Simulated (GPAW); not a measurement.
Consider CdCu2GeSe4 (I-42m).

```xyz
8
Lattice="-2.8741 2.8741 5.5267 2.8741 -2.8741 5.5267 2.8741 2.8741 -5.5267" Properties=species:S:1:pos:R:3 pbc="T T T"
Cd    0.0000    0.0000    0.0000
Se    1.3192   -1.3192    4.0488
Se    1.3192    1.3192    7.0045
Se   -1.3192    1.3192    4.0488
Se    1.5549    1.5549    1.4778
Ge    0.0000    0.0000    5.5267
Cu    0.0000    2.8741    2.7633
Cu    2.8741    0.0000    2.7633
```

Absorber: atom 2, with 1 Ge at 2.38 Å, 2 Cu at 2.41 Å and 1 Cd at 2.65 Å (distorted tetrahedral, site symmetry m). Method: GPAW, LDA, excited-electron core hole (neutral cell), 16-atom cell with 6.9 Å between holes, 3×3×3 k points, dipole transitions, Gaussian full width 2.33 eV up to 4 eV, rising linearly to 3.5 eV at 25 eV.

Question: Predict the near-edge structure at the Se K edge.

Main maxima up to 30 eV above the zero (height): 4.2 eV (1.37), 15.2 eV (0.96) and 25.0 eV (0.94). A K edge sees empty p states on the absorber. 

The Se K spectrum (energy from the lowest empty level; intensity scaled to a mean of 1 over the first 20 eV; polarised curves are means over the symmetry-equivalent atoms):

```tsv
E (eV)	isotropic	ε ⊥ c	ε ∥ c
-2.0	0.04	0.03	0.04
-1.5	0.10	0.10	0.11
-1.0	0.23	0.22	0.25
-0.5	0.41	0.40	0.45
0.0	0.62	0.60	0.67
0.5	0.80	0.79	0.84
1.0	0.94	0.93	0.95
1.5	1.03	1.03	1.02
2.0	1.11	1.11	1.09
2.5	1.19	1.19	1.17
3.0	1.27	1.28	1.25
3.5	1.34	1.36	1.30
4.0	1.37	1.40	1.31
4.5	1.36	1.40	1.28
5.0	1.35	1.39	1.25
5.5	1.34	1.39	1.25
6.0	1.34	1.38	1.27
6.5	1.32	1.34	1.28
7.0	1.27	1.27	1.27
7.5	1.20	1.19	1.23
8.0	1.13	1.11	1.17
8.5	1.05	1.03	1.10
9.0	0.96	0.94	1.00
9.5	0.86	0.84	0.90
10.0	0.76	0.75	0.80
10.5	0.71	0.69	0.74
11.0	0.69	0.68	0.70
11.5	0.70	0.71	0.70
12.0	0.74	0.75	0.71
12.5	0.78	0.81	0.73
13.0	0.82	0.86	0.76
13.5	0.87	0.91	0.79
14.0	0.91	0.95	0.82
14.5	0.94	0.98	0.85
15.0	0.96	0.99	0.89
15.5	0.96	0.97	0.93
16.0	0.94	0.94	0.96
16.5	0.92	0.89	0.97
17.0	0.89	0.86	0.96
17.5	0.87	0.84	0.94
18.0	0.86	0.84	0.91
18.5	0.86	0.85	0.88
19.0	0.86	0.86	0.86
19.5	0.87	0.88	0.86
20.0	0.88	0.89	0.87
20.5	0.89	0.90	0.89
21.0	0.90	0.90	0.92
21.5	0.91	0.89	0.95
22.0	0.92	0.89	0.97
22.5	0.92	0.89	0.98
23.0	0.93	0.90	0.98
23.5	0.93	0.91	0.96
24.0	0.93	0.93	0.94
24.5	0.94	0.94	0.92
25.0	0.94	0.95	0.91
25.5	0.94	0.95	0.90
26.0	0.93	0.94	0.90
26.5	0.91	0.92	0.90
27.0	0.89	0.89	0.89
27.5	0.87	0.86	0.87
28.0	0.84	0.83	0.85
28.5	0.82	0.81	0.83
29.0	0.80	0.80	0.81
29.5	0.80	0.80	0.79
30.0	0.81	0.82	0.79
30.5	0.83	0.85	0.79
31.0	0.86	0.89	0.81
31.5	0.90	0.93	0.84
32.0	0.93	0.96	0.87
```

The script folds with a Gaussian, whereas the core hole's own line is a Lorentzian, so the onset is too steep and the first peak too high. The unit cell's mesh shows no gap over 0.35 eV. That is right for a metallic compound; for a small-gap or correlated insulator it would be the fault of the functional or of the assumed magnetic order, and the hole would be screened too well. The structure is a published determination, not relaxed.

Measured cost of the runs behind these results (GPAW, LDA, CdCu2GeSe4, cutoff 430 eV), all on 4 MPI ranks of Arm Neoverse V1, shared host:

| run | atoms | k-mesh | spectrum's k-mesh | empty bands | core hole | wall time |
| --- | --- | --- | --- | --- | --- | --- |
| SCF | 8 | 5×5×5 | – | – | – | 66 s |
| core-level spectrum | 16 | 3×3×3 | 3×3×3 | 219 | XCH | 5.2 min |

[Banner, clock and machine lines of the logs are left out without a mark of their own.]

[Logs are printed without paths, hosts, clocks, repeated set-up lines and the standing remarks that a program may print on its own settings, such as how far it seeks lower states.]

[Hosts, paths, dates, database ids (printed as entryN), source tags and the programs' standing remarks are cut or masked in the printed files.]

[Lists of maxima count a maximum above −3 eV only where it reaches 4 % of the highest in the window and stands out from its surroundings by 2 % of it (1.5 % where it reaches 55 %); shoulders and weaker maxima are passed over, and of the rest the first, up to two pre-edge ones and the few strongest are named.]
